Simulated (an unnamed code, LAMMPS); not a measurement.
## Ionic liquid EMIM+ FSI- with water at 400 K (93 atoms): cost and accuracy of settings

One fixed geometry of ionic liquid EMIM+ FSI- with water at 400 K (93 atoms) is solved on a ladder of settings. A setting counts as converged where the r.m.s. difference of forces stays under 1 % of the r.m.s. force.

Method: Kohn-Sham DFT, PBE+D4, PAW (set soft_2), plane waves, in the unnamed code.

## (1) Starting point

The cell holds 93 atoms: 18 C, 9 N, 39 H, 6 S, 15 O and 6 F. Cell: a = 10.310 Å, b = 10.310 Å, c = 10.310 Å, α = 90.0°, β = 90.0°, γ = 90.0°. 3 EMIM+, 3 FSI-, 3 H2O placed at random, at 1.41 g/cm³; overlaps pushed apart, then 10 ps at 700 K with MMFF94 bonds, angles, torsions, charges and radii (Halgren, J. Comput. Chem. 17, 490 (1996)) in harmonic and 12-6 forms; SPC/E water (Berendsen, Grigera and Straatsma, J. Phys. Chem. 91, 6269 (1987)); charges of ions scaled by 0.8. Snapshot after 30 ps at 400 K and fixed volume.

Before any run, some limits are plain. The network of contacts between molecules at the start is that of the classical potential that made the cell, and needn't be the one that DFT or experiment would give. The density was typed from a rule of thumb and may lie off the real one at this temperature. Sampling is at Γ alone, for a cell whose shortest periodic width is 10 Å.

## (2) How the cell was made

A classical potential supplies the starting structure, since it reaches far longer times than DFT.

This step: classical MD, MMFF94 bonds, angles, torsions, charges and radii (Halgren, J. Comput. Chem. 17, 490 (1996)) in harmonic and 12-6 forms; SPC/E water (Berendsen, Grigera and Straatsma, J. Phys. Chem. 91, 6269 (1987)); charges of ions scaled by 0.8 (LAMMPS 22 Jul 2025 - Update 4).

in.lmp reads:

```
# ionic liquid EMIM+ FSI- with water
units real
atom_style full
boundary p p p
bond_style harmonic
angle_style harmonic
dihedral_style opls
improper_style harmonic
special_bonds lj 0 0 0.5 coul 0 0 0.75
read_data data.lmp
neigh_modify delay 0 every 1 check yes one 4000
comm_modify cutoff 12.0
timestep 0.5
thermo_style custom step time temp pe press density
thermo_modify norm yes
# push overlapping molecules apart
pair_style soft 2.6
pair_coeff * * 0.0
variable a equal ramp(1,60)
fix ad all adapt 1 pair soft a * * v_a
velocity all create 700 137187 mom yes dist gaussian
fix lim all nve/limit 0.03
fix lan all langevin 700 700 50 137188 zero yes
thermo 1000
run 3000 post no
unfix ad
pair_style lj/cut/coul/long 9.0
pair_modify mix arithmetic tail yes
pair_coeff 1 1 0.0678 3.3680   # C
pair_coeff 2 2 0.0721 3.1460   # N
pair_coeff 3 3 0.0678 3.5860   # C
pair_coeff 4 4 0.0678 3.3270   # C
pair_coeff 5 5 0.0216 2.5400   # H
pair_coeff 6 6 0.0721 3.5530   # N
# [... 24 lines left out ...]
compute msd all msd com yes
thermo 7500
fix md all nvt temp 400 400 100
run 30000 post no
print "== T400: mean square displacement over the hold $(c_msd[4]:%.2f) A^2"
unfix md
uncompute msd
write_dump all custom T400.dump id type xs ys zs modify sort id
```

On the command line:

```bash
lmp -in in.lmp -log none -nocite
```

Numbers of over 12 decimals in the logs are rounded to 6 here.

Output:

```text
LAMMPS (22 Jul 2025 - Update 4)
Reading data file ...
  orthogonal box = (0 0 0) to (10.30994 10.30994 10.30994)
  93 atoms
  orthogonal box = (0 0 0) to (10.30994 10.30994 10.30994)
  87 bonds
  141 angles
  105 dihedrals
  15 impropers
WARNING: Bond/angle/dihedral extent > half of periodic box length
   Step          Time           Temp          PotEng         Press         Density
         0   0              700            0.45328256    -2397.4039      1.4060014
      1000   500            584.06297      2.2509827      25541.335      1.4060014
      2000   1000           666.46546      1.7911323      34041.105      1.4060014
      3000   1500           551.00823      2.0327482      21991.309      1.4060014
WARNING: Bond/angle/dihedral extent > half of periodic box length
PPPM initialization ...
  G vector (1/distance) = 0.29433242
  grid = 6 6 6
[... 31 lines left out ...]
WARNING: Bond/angle/dihedral extent > half of periodic box length
   Step          Time           Temp          PotEng         Press         Density
[... 4 lines left out ...]
WARNING: Bond/angle/dihedral extent > half of periodic box length
WARNING: Bond/angle/dihedral extent > half of periodic box length
   Step          Time           Temp          PotEng         Press         Density
[... 2 lines left out ...]
     30000   29000          455.72522     -2.0882568     -3374.789       1.4060014
     37500   36500          381.99854     -2.0782134      4029.3208      1.4060014
     45000   44000          415.22338     -2.1073798      5473.2244      1.4060014
     47000   46000          383.04866     -2.0721457      11749.098      1.4060014
WARNING: Bond/angle/dihedral extent > half of periodic box length
== T400: mean square displacement over the hold 22.87 A^2
```

The input also reads data.lmp (atoms, bonds and types; not printed here).

## (3) Plane-wave single point

The first run fixes the reference, at a cutoff of 420 eV.

input.yaml reads:

```yaml
crystal:
  lattice:
    - [10.30994, 0.0, 0.0]
    - [0.0, 10.30994, 0.0]
    - [0.0, 0.0, 10.30994]
  atoms:
    - { symbol: C, position: [0.26176, 0.64874, 0.29728] }
    - { symbol: C, position: [0.3562, 0.65893, 0.17786] }
    - { symbol: "N", position: [0.4765, 0.72271, 0.19519] }
    - { symbol: C, position: [0.52974, 0.82006, 0.11566] }
    - { symbol: C, position: [0.64562, 0.85315, 0.16329] }
    - { symbol: "N", position: [0.65923, 0.78049, 0.27764] }
    - { symbol: C, position: [0.76232, 0.79105, 0.36388] }
    - { symbol: C, position: [0.55116, 0.71032, 0.30051] }
    - { symbol: H, position: [0.23587, 0.74073, 0.32862] }
    - { symbol: H, position: [0.30401, 0.59614, 0.37228] }
    - { symbol: H, position: [0.17841, 0.59275, 0.26671] }
    - { symbol: H, position: [0.38439, 0.56207, 0.16627] }
    - { symbol: H, position: [0.30439, 0.68999, 0.0971] }
    - { symbol: H, position: [0.47642, 0.86174, 0.03985] }
    - { symbol: H, position: [0.71651, 0.92006, 0.13082] }
    - { symbol: H, position: [0.73406, 0.84028, 0.45368] }
    - { symbol: H, position: [0.84016, 0.84889, 0.31547] }
    - { symbol: H, position: [0.79379, 0.6918, 0.38212] }
    - { symbol: H, position: [0.5334, 0.64435, 0.37854] }
    - { symbol: C, position: [0.96899, 0.74341, 0.06998] }
    - { symbol: C, position: [0.02903, 0.68804, 0.94862] }
    - { symbol: "N", position: [0.97737, 0.56667, 0.91911] }
    - { symbol: C, position: [0.91294, 0.52877, 0.81199] }
    - { symbol: C, position: [0.89202, 0.39988, 0.82162] }
    - { symbol: "N", position: [0.93287, 0.36699, 0.94251] }
    - { symbol: C, position: [0.93323, 0.24146, 0.99968] }
    - { symbol: C, position: [0.97372, 0.47518, 0.00686] }
    - { symbol: H, position: [0.86188, 0.75377, 0.06736] }
    - { symbol: H, position: [0.01197, 0.84776, 0.07066] }
    - { symbol: H, position: [0.00463, 0.68328, 0.15283] }
    - { symbol: H, position: [0.00311, 0.75991, 0.88076] }
    - { symbol: H, position: [0.13523, 0.67532, 0.95757] }
    - { symbol: H, position: [0.89912, 0.59924, 0.73202] }
    - { symbol: H, position: [0.85968, 0.32477, 0.7567] }
    - { symbol: H, position: [0.02396, 0.22237, 0.04298] }
    - { symbol: H, position: [0.93279, 0.173, 0.91863] }
    - { symbol: H, position: [0.85006, 0.22287, 0.06603] }
    - { symbol: H, position: [0.01591, 0.47705, 0.1022] }
    - { symbol: C, position: [0.5134, 0.39284, 0.71501] }
    - { symbol: C, position: [0.39928, 0.41173, 0.80293] }
    - { symbol: "N", position: [0.31452, 0.29772, 0.81134] }
    - { symbol: C, position: [0.29802, 0.21528, 0.91592] }
    - { symbol: C, position: [0.23642, 0.10554, 0.87118] }
    - { symbol: "N", position: [0.18682, 0.13747, 0.74804] }
    - { symbol: C, position: [0.10283, 0.06564, 0.66771] }
    - { symbol: C, position: [0.26721, 0.2307, 0.71223] }
    - { symbol: H, position: [0.59692, 0.4629, 0.72804] }
    - { symbol: H, position: [0.47775, 0.3989, 0.61441] }
    - { symbol: H, position: [0.55971, 0.29368, 0.72979] }
    - { symbol: H, position: [0.41302, 0.45453, 0.89989] }
    - { symbol: H, position: [0.34391, 0.4761, 0.74555] }
    - { symbol: H, position: [0.34359, 0.24043, 0.01144] }
    - { symbol: H, position: [0.19492, 0.0196, 0.92864] }
    - { symbol: H, position: [0.03548, 0.00741, 0.73083] }
    - { symbol: H, position: [0.15687, 0.00339, 0.5962] }
    - { symbol: H, position: [0.04659, 0.13023, 0.61396] }
    - { symbol: H, position: [0.2682, 0.25918, 0.60342] }
    - { symbol: "N", position: [0.66071, 0.02067, 0.65685] }
    - { symbol: S, position: [0.66005, 0.96442, 0.79682] }
    - { symbol: O, position: [0.73959, 0.03139, 0.89348] }
    - { symbol: O, position: [0.66076, 0.82294, 0.80645] }
    - { symbol: F, position: [0.52702, 0.99028, 0.84953] }
    - { symbol: S, position: [0.54572, 0.95852, 0.58274] }
    - { symbol: O, position: [0.52976, 0.81704, 0.57952] }
    - { symbol: O, position: [0.42477, 0.02489, 0.58786] }
    - { symbol: F, position: [0.59583, 0.98287, 0.43862] }
    - { symbol: "N", position: [0.25394, 0.14914, 0.35901] }
    - { symbol: S, position: [0.18828, 0.28386, 0.32565] }
    - { symbol: O, position: [0.19191, 0.33356, 0.19695] }
    - { symbol: O, position: [0.19322, 0.38824, 0.42254] }
    - { symbol: F, position: [0.04243, 0.24177, 0.32846] }
    - { symbol: S, position: [0.19093, 0.03195, 0.29137] }
    - { symbol: O, position: [0.08892, 0.97575, 0.36384] }
    - { symbol: O, position: [0.18568, 0.02299, 0.15505] }
    - { symbol: F, position: [0.29488, 0.92867, 0.32192] }
    - { symbol: "N", position: [0.6927, 0.22816, 0.27964] }
    - { symbol: S, position: [0.73198, 0.35125, 0.35011] }
    - { symbol: O, position: [0.63308, 0.42495, 0.41873] }
    [... 9 atom lines left out ...]
    - { symbol: O, position: [0.00326, 0.80771, 0.54347] }
    - { symbol: H, position: [0.03815, 0.85624, 0.46708] }
    - { symbol: H, position: [0.99332, 0.71401, 0.52046] }
    - { symbol: O, position: [0.37223, 0.81061, 0.79781] }
    - { symbol: H, position: [0.34391, 0.90006, 0.77322] }
    - { symbol: H, position: [0.45285, 0.78767, 0.74901] }
kpoints:
  mp_grid: { grid: [1, 1, 1] }
hamiltonian:
  xc: pbe
  dispersion: d4
scf:
  occupations: { method: fermi_dirac, width: 0.025 }
output:
  forces: true
  stress: true
  populations: true
  dos:
    method: { smearing: { sigma: 0.08 } }
    de: 0.1
    projected: { site_lists: { C: [C], F: [F], H: [H], "N": ["N"], O: [O] } }
  eigenvalues: true
  write_density: true
  write_potential: true
  volumetric_format: npy
  elf: true
```

On the command line:

```bash
dft run input.yaml --threads 4 --pin off --max-ram 8192MiB --backend cpu --events-out ev --progress --plain --runs-dir out
```

Output:

```text
Engine: dft, x86_64-unknown-linux-gnu
Pseudopotentials: kind: paw
Pseudopotential: C, paw, valence charge 4, recommended cutoff 420 eV (normal), C.paw
Pseudopotential: N, paw, valence charge 5, recommended cutoff 420 eV (normal), N.paw
Pseudopotential: H, paw, valence charge 1, recommended cutoff 420 eV (normal), H.paw
Pseudopotential: S, paw, valence charge 6, recommended cutoff 420 eV (normal), S.paw
Pseudopotential: O, paw, valence charge 6, recommended cutoff 420 eV (normal), O.paw
Pseudopotential: F, paw, valence charge 7, recommended cutoff 420 eV (normal), F.paw
[... 5 lines on functional and potentials left out ...]
Crystal: 93 atoms, lattice volume = 1095.894 Å³
Basis set: ecut = 420 eV, 21367 PW (Γ), exchange–correlation on 144×144×144 points (8 copies of the dense FFT grid, shifted against one another)
Bands: 255, of which v1, the nominal top of the filled ones, is band 162 counted from 1 (161 counted from 0)
Symmetry: 1 space group operations
Space group: P1 (ITA 1), of the structure as read, at distance tolerance 1.0e-4 Å
k-points: 1
[... 13 lines on functional and potentials left out ...]
Initial density: superposition of atomic densities (neutral atoms: chi_scale 0, normalization atom), corrected by the library's trained network
Initial wavefunctions: pseudopotential atomic-orbital guess
Functional: x = pbe(κ = 0.804, μ = 0.219515), c = pbe(β = 0.066725)
SCF iter   1: F=—  HF=-27358.195935 eV  |F-HF|=—  |Δ(HF+E_count)|=         —  Δρ=6.38e-3  dr2=5.15e-1  ethr=1.77e-3  ⟨swp⟩=6.0  Hψ=1227  notcnv=0  defer=22
preconditioner: auto → Resta (q_TF=auto, 2.227 Å⁻¹)  ε∞=2.5  [insulator: Δε(μ)=3.650 eV  Ē_g=16.102 eV  σ=0.025 eV  W_gap=1.00  n_scr=202 (ndim 8)  ℏωp=19.8 eV  f_vac=0.276  D(μ)=0.00/eV (n_scr^D=0)  ε∞_Penn≈2.5]
SCF iter   2: F=—  HF=-27358.048805 eV  |F-HF|=—  |Δ(HF+E_count)|=   1.47e-1  Δρ=3.02e-3  dr2=9.92e-2  ethr=1.59e-4  ⟨swp⟩=2.0  Hψ=451  notcnv=0  defer=89
SCF iter   3: F=—  HF=-27358.049252 eV  |F-HF|=—  |Δ(HF+E_count)|=   4.47e-4  Δρ=1.35e-3  dr2=2.60e-2  ethr=3.06e-5  ⟨swp⟩=2.0  Hψ=324  notcnv=0  defer=89
SCF iter   4: F=—  HF=-27358.046406 eV  |F-HF|=—  |Δ(HF+E_count)|=   2.85e-3  Δρ=4.81e-4  dr2=3.20e-3  ethr=8.01e-6  ⟨swp⟩=2.0  Hψ=287  notcnv=0  defer=89
SCF iter   5: F=—  HF=-27358.046040 eV  |F-HF|=—  |Δ(HF+E_count)|=   3.66e-4  Δρ=3.04e-4  dr2=1.02e-3  ethr=9.88e-7  ⟨swp⟩=2.0  Hψ=323  notcnv=0  defer=89
SCF iter   6: F=—  HF=-27358.045869 eV  |F-HF|=—  |Δ(HF+E_count)|=   1.71e-4  Δρ=9.83e-5  dr2=1.13e-4  ethr=3.14e-7  ⟨swp⟩=3.0  Hψ=446  notcnv=0  defer=87
SCF iter   7: F=—  HF=-27358.045849 eV  |F-HF|=—  |Δ(HF+E_count)|=   1.98e-5  Δρ=3.67e-5  dr2=1.42e-5  ethr=3.49e-8  ⟨swp⟩=2.0  Hψ=318  notcnv=0  defer=87
SCF iter   8: F=—  HF=-27358.047185 eV  |F-HF|=—  |Δ(HF+E_count)|=   1.34e-3  Δρ=1.74e-5  dr2=2.77e-6  ethr=4.39e-9  ⟨swp⟩=2.0  Hψ=329  notcnv=0  defer=87
SCF iter   9: F=—  HF=-27358.047185 eV  |F-HF|=—  |Δ(HF+E_count)|=   1.52e-7  Δρ=6.10e-6  dr2=4.08e-7  ethr=8.56e-10  ⟨swp⟩=2.0  Hψ=325  notcnv=0  defer=87
SCF iter  10: F=-27358.047185 eV  HF=-27358.047185 eV  |F-HF|=1.95e-8  |Δ(HF+E_count)|=   6.26e-8  Δρ=2.38e-6  dr2=6.42e-8  ethr=3.09e-11  ⟨swp⟩=19.0  Hψ=2272  notcnv=0
SCF 1 converged in 10 iterations: F = -27358.047185 eV  dr2 = 6.42e-8
  greatest PAW one-centre occupation: 0.939 electrons in one spin orbital (limit 2), on the F atom at site 61 (counted from 0), in its partial waves of l = 0
WARN: The input density's exchange-correlation potential varies sharply where the density is thin. Do not read a vacuum level from v_tot or v_xc, or from such a field of the output density. On a cell that repeats whose density bears no net charge and no dipole along the vacuum's axis use v_es (v_loc + v_h of the components); [...]
SCF converged after 10 iterations
Free energy (F): -27358.047185 eV
Harris-Foulkes:  -27358.047185 eV  (|F-HF|=1.95e-8)
Internal energy: -27358.047185 eV  (E = F + TS)
E sigma→0 (E₀):  -27358.047185 eV
Fermi energy:    1.783331 eV
--- Per-component energies (eV) ---
  E_band       = -2763.809884
  E_kinetic    = 7978.403683
  E_local      = -29340.909553  (includes V_loc(G=0)·N_el)
  E_nonlocal   = 2292.270833
  E_hartree    = 11185.343385
  E_xc         = -3923.491958
  E_vxc        = -4760.111654  (∫ρ·V_xc dr)
  E_paw        = -10147.494413  (= ΣΔE_a)
  E_vpaw       = -1304.149247  (= ΣTr[D̂ρ^β])
  E_aug_tail   = -0.002001  (compensation charges beyond the density's cutoff)
  E_ewald      = -5396.469934
  E_disp       = -5.697228  (pairwise vdW)
  E_smearing   = -0.000000  (= −TS)
  E_closure    = -0.000000  (closes the sum)
  Σ components = -27358.047185   (vs F -27358.047185, Δ=0.00e0)
--- Forces (eV/Å), atoms counted from 1 ---
  atom   1  C      0.81586303    -0.00683078    -2.48342126
  atom   2  C     -1.13889209    -1.21519639     2.49171283
  atom   3  N      0.40631875     2.66811891     0.21748192
  atom   4  C     -0.95329408    -1.25638555     0.43758068
  atom   5  C     -0.10091376    -1.16381647     1.72631135
  atom   6  N     -1.82835991     0.55915141    -1.06641599
  atom   7  C      2.24416174     0.22622336     0.77789353
  atom   8  C      1.02671351     0.16618311    -1.55267805
  atom   9  H     -0.79328425     1.60789909     0.73493511
  atom  10  H      0.95443688    -0.97644280     1.51975082
  atom  11  H     -0.32810789    -0.05620782    -0.22208161
  atom  12  H      0.19015676    -2.00508193    -0.86404018
  atom  13  H     -0.58133619     0.98047143    -1.72651118
  atom  14  H     -0.66824451     0.15758850    -1.26982654
[...]
atom  92  H      0.79749487    -1.52969727    -0.03020366
  atom  93  H     -1.08963735     0.64352010     0.31217276
  max |Σ_I F_I| component: 9.96e-5 eV/Å
--- Stress (GPa, compression-positive) ---
        3.743569      -0.063228       1.611601
       -0.063227       2.390936      -0.152080
        1.611600      -0.152081       3.822190
  P = ⅓ Tr σ = 3.3189 GPa (33.189 kbar)
--- Band table (eV) ---
  k-point 0: bands = ["-26.8331", "-26.3770", "-26.0964", "-25.6632", [... 239 levels ...], "10.5523", "10.6776", "10.6998", "10.7374", "10.7852", "10.8508", "10.9009", "10.9926", "11.0251", "11.1078", "11.1801", "11.2243"]
--- Löwdin populations: 93 sites ---
  site symbol       q [e]
     0      C      4.4770
     1      C      4.2037
     2      N      4.9421
[...]
92      H      0.6112
  spilling = 0.017448 (of n_electrons = 324.000000)
```

The job ended after 8 s (4 threads of Intel Xeon Platinum 8488C (Sapphire Rapids), shared host; peak memory 1.3 GiB; 29 s of CPU time).

The program notes that the exchange-correlation potential is rough where the density is thin.

Read from the output:

* free energy: -27358.0472 eV
* free energy per atom: -294.1726 eV/atom
* SCF cycles: 10
* pressure: 3.319 GPa
* r.m.s. force component: 1.237 eV/Å
* longest force: 6.386 eV/Å
* Fermi energy: 1.783 eV
* gap (highest filled to lowest empty level): 3.458 eV
* spilling of the projection: 0.01745

The r.m.s. force component of 1.2 eV/Å and the pressure of 3.3 GPa set the scale for the differences below.

(Continued in part 2 of 3.)

[Logs are printed without paths, hosts, clocks, repeated set-up lines and the standing remarks that a program may print on its own settings, such as how far it seeks lower states.]

[Hosts, paths, dates, database ids (printed as entryN), source tags and the programs' standing remarks are cut or masked in the printed files.]

[The MMFF94 radii named for the starting cell were scaled by 0.96; in molecules described by MMFF94, hydrogen bound to N, O or S took a small fixed 12-6 site in their place.]
